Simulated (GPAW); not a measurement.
**Cost against accuracy in the optics of MoSe2**

Aim: to see which settings the spectrum of MoSe2 depends on, and what each costs. The cell comes from an older database entry, whose edges can differ from later determinations, mostly by under a per cent.

Main program and level: GPAW 26.7.0; DFT, PBE, plane-wave PAW (GPAW data sets), scalar-relativistic, RPA, optical limit.

The database entry behind the starting cell has ideal inner coordinates that were not refined, so it need not match the best structure at ambient conditions.

### Step 1. The starting structure

Symmetry: P6_3/mmc, No. 194, hexagonal system. The conventional cell has a = 3.288 Å, b = 3.288 Å, c = 12.900 Å, α = 90.00°, β = 90.00°, γ = 120.00°. Nearest to Mo lie 6 Se at 2.49 Å. Se has 3 Mo at 2.49 Å nearest. Farther neighbours and most contacts between anions are not listed.

Structure file:

```xyz
6
Lattice="3.2880 0.0000 0.0000 -1.6440 2.8475 0.0000 0.0000 0.0000 12.9000" Properties=species:S:1:pos:R:3 pbc="T T T"
Mo    1.6440    0.9492    9.6750
Mo    0.0000    1.8983    3.2250
Se    1.6440    0.9492    4.8375
Se    0.0000    1.8983   11.2875
Se    1.6440    0.9492    1.6125
Se    0.0000    1.8983    8.0625
```

### Step 2. Dielectric function, RPA

Transitions between filled and empty bands, summed over the zone, give the optical response, so mesh, band count and broadening shape it.

The induced potential is part of this response.

The input, df.py:

```python
from gpaw.response.df import DielectricFunction

df = DielectricFunction('full.gpw', frequencies={'type': 'nonlinear', 'domega0': 0.03, 'omega2': 8},
                        ecut=70,
                        eta=0.12,
                        nbands=90,
                        txt='df.txt')
for direction in ['x', 'z']:
    df.get_dielectric_function(xc='RPA', direction=direction, filename=f'df_{direction}.csv')
```

Command:

```
$ OMP_NUM_THREADS=1 python df.py
```

Numbers of over 12 decimals in the logs are rounded to 6 here.

Output:

```text
Using integrator: PointIntegrator
NonLinearFrequencyDescriptor(from 0.000 to 92.916 eV, 534 points)
Nonperiodic BCs:  [False False False]
Using integrator: PointIntegrator
NonLinearFrequencyDescriptor(from 0.000 to 92.916 eV, 534 points)
Nonperiodic BCs:  [False False False]

Calculating chi0 body with:
    Ground state adapter containing:
    Number of spins: 1
    Number of kpoints: 432
    Number of irreducible kpoints: 50
    Number of completely occupied states: 26
    Number of partially occupied states: 26

    Linear response parametrization:
    q_c: [0.0, 0.0, 0.0]
[...]
Calculating chi0 optical extensions with:
    Ground state adapter containing:
    Number of spins: 1
    Number of kpoints: 432
    Number of irreducible kpoints: 50
    Number of completely occupied states: 26
    Number of partially occupied states: 26

    Linear response parametrization:
    Number of frequency points: 534
    Planewave cutoff: 70.0
    Number of bands: 90
    Number of planewaves: 149
    Broadening (eta): 0.12
Integrating chi0 head and wings.

Symmetries of q_c:
    Direct symmetries (Uq -> q): 12
    Indirect symmetries (TUq -> q): 0
In total 12 allowed symmetries.

50 groups of equivalent kpoints. 88.425926% reduction.

Integral kind: spectral function wings
```

Wall time 2.7 min (1 thread of Arm Neoverse N1, shared host); peak memory 0.82 GiB.

This step gave:

- electronic dielectric constant ε∞, mean over x, y and z (by symmetry where fewer were run): 12.08
- main peak of Im epsilon, first axis: 2.800 eV

The Im ε has structure finer than the step of the table below, so its rows give means over 0.5 eV, whole bins alone (the curve runs from 0 to 14.0 eV). Peaks (eV: height): E ∥ x 2.82: 22.8; E ∥ z 2.47: 7.00, 7.38: 5.66, 9.48: 7.55.

Values under the direct gap are tails of Lorentzian lines. The Im ε by photon energy; means over each step:

| photon energy (eV) | E ∥ x | E ∥ z |
| --- | --- | --- |
| 0.5 | 0.213 | 0.0444 |
| 1.0 | 0.731 | 0.112 |
| 1.5 | 3.33 | 0.288 |
| 2.0 | 8.01 | 1.82 |
| 2.5 | 17.9 | 5.65 |
| 3.0 | 20.8 | 4.36 |
| 3.5 | 16.0 | 3.51 |
| 4.0 | 14.2 | 3.26 |
| 4.5 | 12.2 | 2.54 |
| 5.0 | 9.69 | 2.72 |
| 5.5 | 7.84 | 2.67 |
| 6.0 | 7.11 | 3.08 |
| 6.5 | 5.61 | 3.16 |
| 7.0 | 3.94 | 4.11 |
| 7.5 | 3.19 | 5.27 |
| 8.0 | 2.26 | 3.91 |
| 8.5 | 2.54 | 4.54 |
| 9.0 | 3.07 | 6.59 |
| 9.5 | 4.00 | 7.09 |
| 10.0 | 4.28 | 5.91 |
| 10.5 | 3.97 | 5.61 |
| 11.0 | 3.86 | 5.28 |
| 11.5 | 2.85 | 4.55 |
| 12.0 | 2.46 | 3.52 |
| 12.5 | 2.07 | 2.81 |
| 13.0 | 2.18 | 2.12 |
| 13.5 | 1.59 | 1.71 |

### Step 3. Scissors of 2 eV

The gap is opened by hand; the transitions move up and the static response falls.

Changes to df.py since step 2:

```diff
@@ -6,2 +6,3 @@
                         nbands=90,
+                        eshift=2,
                         txt='df.txt')
```

Command:

```
$ OMP_NUM_THREADS=1 python df.py
```

Output:

```text
Using integrator: PointIntegrator
NonLinearFrequencyDescriptor(from 0.000 to 92.916 eV, 534 points)
Nonperiodic BCs:  [False False False]
Using integrator: PointIntegrator
NonLinearFrequencyDescriptor(from 0.000 to 92.916 eV, 534 points)
Nonperiodic BCs:  [False False False]

Calculating chi0 body with:
    Ground state adapter containing:
    Number of spins: 1
    Number of kpoints: 432
    Number of irreducible kpoints: 50
    Number of completely occupied states: 26
    Number of partially occupied states: 26

    Linear response parametrization:
    q_c: [0.0, 0.0, 0.0]
[...]
Calculating chi0 optical extensions with:
    Ground state adapter containing:
    Number of spins: 1
    Number of kpoints: 432
    Number of irreducible kpoints: 50
    Number of completely occupied states: 26
    Number of partially occupied states: 26

    Linear response parametrization:
    Number of frequency points: 534
    Planewave cutoff: 70.0
    Number of bands: 90
    Number of planewaves: 149
    Broadening (eta): 0.12
Integrating chi0 head and wings.

Symmetries of q_c:
    Direct symmetries (Uq -> q): 12
    Indirect symmetries (TUq -> q): 0
In total 12 allowed symmetries.

50 groups of equivalent kpoints. 88.425926% reduction.

Integral kind: spectral function wings
```

It took 2.7 min on 1 thread; peak memory 0.82 GiB.

This step gave:

```
electronic dielectric constant ε∞, mean over x, y and z (by symmetry where fewer were run) : 8.329
main peak of Im epsilon, first axis                                                        : 4.797 eV
```

The runs together, line E ∥ x. Im ε, E ∥ x against photon energy; read off at these points:

| photon energy (eV) | base run | scissors of 2 eV |
| --- | --- | --- |
| 0.00 | 0 | 0 |
| 0.50 | 0.206 | 0.0355 |
| 1.00 | 0.639 | 0.0759 |
| 1.50 | 3.48 | 0.128 |
| 2.00 | 7.25 | 0.207 |
| 2.50 | 18.4 | 0.350 |
| 2.82 | 22.8 | 0.538 |
| 3.00 | 20.5 | 0.749 |
| 3.50 | 15.5 | 3.58 |
| 4.00 | 13.2 | 7.42 |
| 4.50 | 12.8 | 18.6 |
| 4.79 | 10.0 | 23.1 |
| 5.00 | 9.95 | 20.8 |
| 5.50 | 7.67 | 15.7 |
| 6.00 | 7.06 | 13.4 |
| 6.50 | 5.45 | 12.9 |
| 7.00 | 3.67 | 10.0 |
| 7.50 | 3.15 | 7.71 |
| 8.00 | 2.17 | 7.11 |
| 8.50 | 2.60 | 5.50 |
| 9.00 | 3.01 | 3.71 |
| 9.50 | 3.99 | 3.19 |
| 10.00 | 4.48 | 2.20 |
| 10.10 | 4.56 | 2.33 |
| 10.50 | 3.92 | 2.61 |
| 11.00 | 4.04 | 3.02 |
| 11.50 | 2.95 | 4.01 |
| 12.00 | 2.48 | 4.49 |
| 12.50 | 1.95 | 3.95 |
| 13.00 | 2.21 | 4.10 |
| 13.50 | 1.53 | 2.97 |

ε∞ goes from 12.1 to 8.33 and the main peak goes from 2.80 to 4.80 eV, at about the same cost.

### Step 4. Scissors of 3 eV

A scissors shift moves all empty bands up rigidly, as a cheap stand-in for the quasiparticle correction.

Changes to df.py since step 3:

```diff
@@ -6,3 +6,3 @@
                         nbands=90,
-                        eshift=2,
+                        eshift=3,
                         txt='df.txt')
```

Command:

```
$ OMP_NUM_THREADS=1 python df.py
```

Output:

```text
Using integrator: PointIntegrator
NonLinearFrequencyDescriptor(from 0.000 to 92.916 eV, 534 points)
Nonperiodic BCs:  [False False False]
Using integrator: PointIntegrator
NonLinearFrequencyDescriptor(from 0.000 to 92.916 eV, 534 points)
Nonperiodic BCs:  [False False False]

Calculating chi0 body with:
    Ground state adapter containing:
    Number of spins: 1
    Number of kpoints: 432
    Number of irreducible kpoints: 50
    Number of completely occupied states: 26
    Number of partially occupied states: 26

    Linear response parametrization:
    q_c: [0.0, 0.0, 0.0]
[...]
Calculating chi0 optical extensions with:
    Ground state adapter containing:
    Number of spins: 1
    Number of kpoints: 432
    Number of irreducible kpoints: 50
    Number of completely occupied states: 26
    Number of partially occupied states: 26

    Linear response parametrization:
    Number of frequency points: 534
    Planewave cutoff: 70.0
    Number of bands: 90
    Number of planewaves: 149
    Broadening (eta): 0.12
Integrating chi0 head and wings.

Symmetries of q_c:
    Direct symmetries (Uq -> q): 12
    Indirect symmetries (TUq -> q): 0
In total 12 allowed symmetries.

50 groups of equivalent kpoints. 88.425926% reduction.

Integral kind: spectral function wings
```

It took 2.7 min on 1 thread; peak memory 0.82 GiB.

This step gave:

* electronic dielectric constant ε∞, mean over x, y and z (by symmetry where fewer were run): 7.343
* main peak of Im epsilon, first axis: 5.802 eV

The runs together, line E ∥ x. Table of Im ε, E ∥ x by photon energy; read off at these points:

```
photon energy (eV)  base run  scissors of 3 eV
              0.00         0                 0
              0.50     0.206            0.0205
              1.00     0.639            0.0428
              1.50      3.48            0.0691
              2.00      7.25             0.103
              2.50      18.4             0.151
              2.82      22.8             0.194
              3.00      20.5             0.225
              3.50      15.5             0.366
              4.00      13.2             0.764
              4.50      12.8              3.59
              5.00      9.95              7.45
              5.50      7.67              18.6
              5.82      7.07              23.2
              6.00      7.06              20.9
              6.50      5.45              15.8
              7.00      3.67              13.4
              7.50      3.15              12.9
              8.00      2.17              10.0
              8.50      2.60              7.73
              9.00      3.01              7.12
              9.50      3.99              5.52
             10.00      4.48              3.73
             10.10      4.56              3.59
             10.50      3.92              3.19
             11.00      4.04              2.21
             11.50      2.95              2.62
             12.00      2.48              3.03
             12.50      1.95              4.00
             13.00      2.21              4.53
             13.50      1.53              3.95
```

ε∞ goes from 12.1 to 7.34 and the main peak goes from 2.80 to 5.80 eV, at about the same cost.

### Step 5. ALDA kernel

ALDA on top of RPA lets exchange and correlation respond too.

This step: DFT, PBE, plane-wave PAW (GPAW data sets), scalar-relativistic, linear-response TDDFT with the ALDA kernel, optical limit (GPAW 26.7.0).

The input, df.py:

```python
from gpaw.response.df import DielectricFunction

df = DielectricFunction('full.gpw', frequencies={'type': 'nonlinear', 'domega0': 0.03, 'omega2': 8},
                        ecut=70,
                        eta=0.12,
                        nbands=90,
                        txt='df.txt')
for direction in ['x', 'z']:
    df.get_dielectric_function(xc='ALDA', direction=direction, filename=f'df_{direction}.csv')
```

Command:

```
$ OMP_NUM_THREADS=1 python df.py
```

Output:

```text
Using integrator: PointIntegrator
NonLinearFrequencyDescriptor(from 0.000 to 92.916 eV, 534 points)
Nonperiodic BCs:  [False False False]
Using integrator: PointIntegrator
NonLinearFrequencyDescriptor(from 0.000 to 92.916 eV, 534 points)
Nonperiodic BCs:  [False False False]

Calculating chi0 body with:
    Ground state adapter containing:
    Number of spins: 1
    Number of kpoints: 432
    Number of irreducible kpoints: 50
    Number of completely occupied states: 26
    Number of partially occupied states: 26

    Linear response parametrization:
    q_c: [0.0, 0.0, 0.0]
[...]
Calculating chi0 optical extensions with:
    Ground state adapter containing:
    Number of spins: 1
    Number of kpoints: 432
    Number of irreducible kpoints: 50
    Number of completely occupied states: 26
    Number of partially occupied states: 26

    Linear response parametrization:
    Number of frequency points: 534
    Planewave cutoff: 70.0
    Number of bands: 90
    Number of planewaves: 149
    Broadening (eta): 0.12
Integrating chi0 head and wings.

Symmetries of q_c:
    Direct symmetries (Uq -> q): 12
    Indirect symmetries (TUq -> q): 0
In total 12 allowed symmetries.

50 groups of equivalent kpoints. 88.425926% reduction.

Integral kind: spectral function wings
```

Elapsed: 3.6 min, on 1 thread; peak memory 1.8 GiB.

Numbers from this step:

- electronic dielectric constant ε∞, mean over x, y and z (by symmetry where fewer were run): 12.48
- main peak of Im epsilon, first axis: 2.778 eV

The runs together, line E ∥ x. Table of Im ε, E ∥ x by photon energy; read off at these points:

```
photon energy (eV)  base run  ALDA kernel
             0.000         0            0
             0.250    0.0952        0.101
             0.500     0.206        0.219
             0.750     0.360        0.384
             1.000     0.639        0.684
             1.250      1.55         1.67
             1.500      3.48         3.77
             1.750      5.52         6.16
             2.000      7.25         7.90
             2.250      11.4         12.7
             2.500      18.4         19.5
             2.750      22.6         23.5
             2.819      22.8         23.5
             3.000      20.5         20.3
             3.250      18.7         17.8
             3.500      15.5         15.2
             3.750      15.9         15.9
             4.000      13.2         13.4
             4.250      13.5         14.1
             4.500      12.8         13.3
             4.750      10.2         10.6
             5.000      9.95         10.3
             5.250      8.79         9.08
             5.500      7.67         7.93
             5.750      7.14         7.44
             6.000      7.06         7.21
             6.250      7.06         6.84
             6.500      5.45         5.24
             6.750      4.78         4.70
             7.000      3.67         3.64
             7.250      3.83         3.76
             7.500      3.15         3.03
             7.750      2.51         2.43
             8.000      2.17         2.14
             8.250      2.19         2.19
             8.500      2.60         2.67
             8.750      2.82         2.95
             9.000      3.01         3.19
             9.250      3.54         3.80
             9.500      3.99         4.25
             9.750      4.25         4.47
            10.000      4.48         4.72
            10.096      4.57         4.74
            10.250      3.91         3.99
            10.500      3.92         4.09
            10.750      4.24         4.37
            11.000      4.04         4.11
            11.250      2.93         2.95
            11.500      2.95         3.03
            11.750      2.68         2.72
            12.000      2.48         2.50
            12.250      2.10         2.11
            12.500      1.95         2.01
            12.750      2.43         2.48
            13.000      2.21         2.22
            13.250      1.81         1.81
            13.500      1.53         1.55
            13.750      1.53         1.56
```

ε∞ goes from 12.1 to 12.5 and the main peak goes from 2.80 to 2.78 eV, at 1.4 times the base run's time.

### Step 6. ALDA kernel with scissors of 0.5 eV

The adiabatic LDA kernel adds short-range exchange and correlation to the response; in crystals it binds no excitons.

Changes to df.py since step 5:

```diff
@@ -6,2 +6,3 @@
                         nbands=90,
+                        eshift=0.5,
                         txt='df.txt')
```

Command:

```
$ OMP_NUM_THREADS=1 python df.py
```

Output:

```text
Using integrator: PointIntegrator
NonLinearFrequencyDescriptor(from 0.000 to 92.916 eV, 534 points)
Nonperiodic BCs:  [False False False]
Using integrator: PointIntegrator
NonLinearFrequencyDescriptor(from 0.000 to 92.916 eV, 534 points)
Nonperiodic BCs:  [False False False]

Calculating chi0 body with:
    Ground state adapter containing:
    Number of spins: 1
    Number of kpoints: 432
    Number of irreducible kpoints: 50
    Number of completely occupied states: 26
    Number of partially occupied states: 26

    Linear response parametrization:
    q_c: [0.0, 0.0, 0.0]
[...]
Calculating chi0 optical extensions with:
    Ground state adapter containing:
    Number of spins: 1
    Number of kpoints: 432
    Number of irreducible kpoints: 50
    Number of completely occupied states: 26
    Number of partially occupied states: 26

    Linear response parametrization:
    Number of frequency points: 534
    Planewave cutoff: 70.0
    Number of bands: 90
    Number of planewaves: 149
    Broadening (eta): 0.12
Integrating chi0 head and wings.

Symmetries of q_c:
    Direct symmetries (Uq -> q): 12
    Indirect symmetries (TUq -> q): 0
In total 12 allowed symmetries.

50 groups of equivalent kpoints. 88.425926% reduction.

Integral kind: spectral function wings
```

It took 3.5 min on 1 thread; peak memory 1.8 GiB.

Read-outs, printed or worked out from the files:

```
electronic dielectric constant ε∞, mean over x, y and z (by symmetry where fewer were run) : 11.08
main peak of Im epsilon, first axis                                                        : 3.278 eV
```

The runs together, line E ∥ x. Im ε, E ∥ x against photon energy; read off at these points:

| photon energy (eV) | base run | ALDA kernel with scissors of 0.5 eV |
| --- | --- | --- |
| 0.000 | 0 | 0 |
| 0.250 | 0.0952 | 0.0574 |
| 0.500 | 0.206 | 0.120 |
| 0.750 | 0.360 | 0.195 |
| 1.000 | 0.639 | 0.295 |
| 1.250 | 1.55 | 0.446 |
| 1.500 | 3.48 | 0.737 |
| 1.750 | 5.52 | 1.73 |
| 2.000 | 7.25 | 3.81 |
| 2.250 | 11.4 | 6.22 |
| 2.500 | 18.4 | 7.94 |
| 2.750 | 22.6 | 12.8 |
| 2.819 | 22.8 | 15.3 |
| 3.000 | 20.5 | 19.6 |
| 3.250 | 18.7 | 23.6 |
| 3.500 | 15.5 | 20.4 |
| 3.750 | 15.9 | 17.8 |
| 4.000 | 13.2 | 15.2 |
| 4.250 | 13.5 | 15.9 |
| 4.500 | 12.8 | 13.4 |
| 4.750 | 10.2 | 14.2 |
| 5.000 | 9.95 | 13.3 |
| 5.250 | 8.79 | 10.7 |
| 5.500 | 7.67 | 10.4 |
| 5.750 | 7.14 | 9.09 |
| 6.000 | 7.06 | 7.94 |
| 6.250 | 7.06 | 7.43 |
| 6.500 | 5.45 | 7.22 |
| 6.750 | 4.78 | 6.85 |
| 7.000 | 3.67 | 5.25 |
| 7.250 | 3.83 | 4.70 |
| 7.500 | 3.15 | 3.64 |
| 7.750 | 2.51 | 3.77 |
| 8.000 | 2.17 | 3.04 |
| 8.250 | 2.19 | 2.43 |
| 8.500 | 2.60 | 2.14 |
| 8.750 | 2.82 | 2.19 |
| 9.000 | 3.01 | 2.67 |
| 9.250 | 3.54 | 2.95 |
| 9.500 | 3.99 | 3.19 |
| 9.750 | 4.25 | 3.80 |
| 10.000 | 4.48 | 4.25 |
| 10.096 | 4.57 | 4.54 |
| 10.250 | 3.91 | 4.48 |
| 10.500 | 3.92 | 4.73 |
| 10.750 | 4.24 | 4.00 |
| 11.000 | 4.04 | 4.09 |
| 11.250 | 2.93 | 4.39 |
| 11.500 | 2.95 | 4.11 |
| 11.750 | 2.68 | 2.98 |
| 12.000 | 2.48 | 3.04 |
| 12.250 | 2.10 | 2.72 |
| 12.500 | 1.95 | 2.50 |
| 12.750 | 2.43 | 2.12 |
| 13.000 | 2.21 | 2.01 |
| 13.250 | 1.81 | 2.48 |
| 13.500 | 1.53 | 2.22 |
| 13.750 | 1.53 | 1.82 |

ε∞ goes from 12.1 to 11.1 and the main peak goes from 2.80 to 3.28 eV, at 1.3 times the base run's time. Kernel and scissors change together here, so their effects are mixed.

(Part 1 of 2 ends here.)

[Machine, clock and banner lines and Python warnings are left out of the logs.]

[Logs are printed without paths, hosts, clocks, repeated set-up lines and the standing remarks that a program may print on its own settings, such as how far it seeks lower states.]

[Hosts, paths, dates, database ids (printed as entryN), source tags and the programs' standing remarks are cut or masked in the printed files.]
